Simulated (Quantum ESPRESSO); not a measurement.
## TePb: electronic free energy of the static lattice less the lowest against volume, fitted and tested on a withheld row

System: TePb, 1 Te and 1 Pb in the cell, space group Fm-3m. From the study “TePb (Fm-3m): modes at Γ and the response to a field”.

Method: DFT PBE, scalar-relativistic, plane waves, GBRV ultrasoft pseudopotentials (Quantum ESPRESSO 7.5). Settings shared by all rows: cutoff 50 Ry, 8×8×8 k-mesh, fixed occupations, SCF threshold 1.00e-12 Ry. Spin-orbit coupling is left out, which can matter for the heavy elements here.

Each row is one run; the cell is scaled evenly and the fractional positions agree within 0.0002.

The table, with one value held back (times on 4 MPI ranks of Arm Neoverse V2, shared host):

| volume (Å³/atom) | electronic free energy of the static lattice less the lowest (meV/atom) | time |
| --- | --- | --- |
| 33.209 | 17.32 | 11 s |
| 34.269 | ? | 10 s |
| 35.329 | 0.00 | 14 s |
| 36.389 | 3.60 | 12 s |
| 37.449 | 13.73 | 18 s |

Choose a law, fit it, and give the withheld electronic free energy of the static lattice less the lowest (volume = 34.269 Å³/atom).

**Law.** Energy against volume follows the Birch–Murnaghan form, which is a polynomial in the Eulerian strain: second order (which fixes B′ at 4), a parabola in t = (V/35.329)^(−2/3) − 1. In symbols, E = c0 + c1 t + c2 t², with electronic free energy of the static lattice less the lowest in meV/atom.

**Fit.** Least squares on 4 rows gives c0 = 0.024471, c1 = 5.9917 and c2 = 9605.38.

| volume (Å³/atom) | t | computed | fit | computed − fit |
| --- | --- | --- | --- | --- |
| 33.209 | 0.042118 | 17.32 | 17.316 | 0.004 |
| 35.329 | 0 | 0.00 | 0.024 | -0.024 |
| 36.389 | -0.019515 | 3.60 | 3.566 | 0.034 |
| 37.449 | -0.038106 | 13.73 | 13.743 | -0.013 |

The slope vanishes at t = -3.12e-4, so the minimum lies at V = 35.329 × (1 + t)^(−3/2) = 35.35 Å³/atom. There B = V d²E/dV² = (4/9)(1 + t)² (d²E/dt²) / V = 38.7 GPa.

**Prediction.** At volume = 34.269 Å³/atom, t = 0.020516, so the law predicts 4.190 meV/atom. The computed value is 4.11 meV/atom, 0.080 below the prediction. The row lies between fitted rows, so this is an interpolation.

[Hosts, paths, dates, database ids (printed as entryN), source tags and the programs' standing remarks are cut or masked in the printed files.]
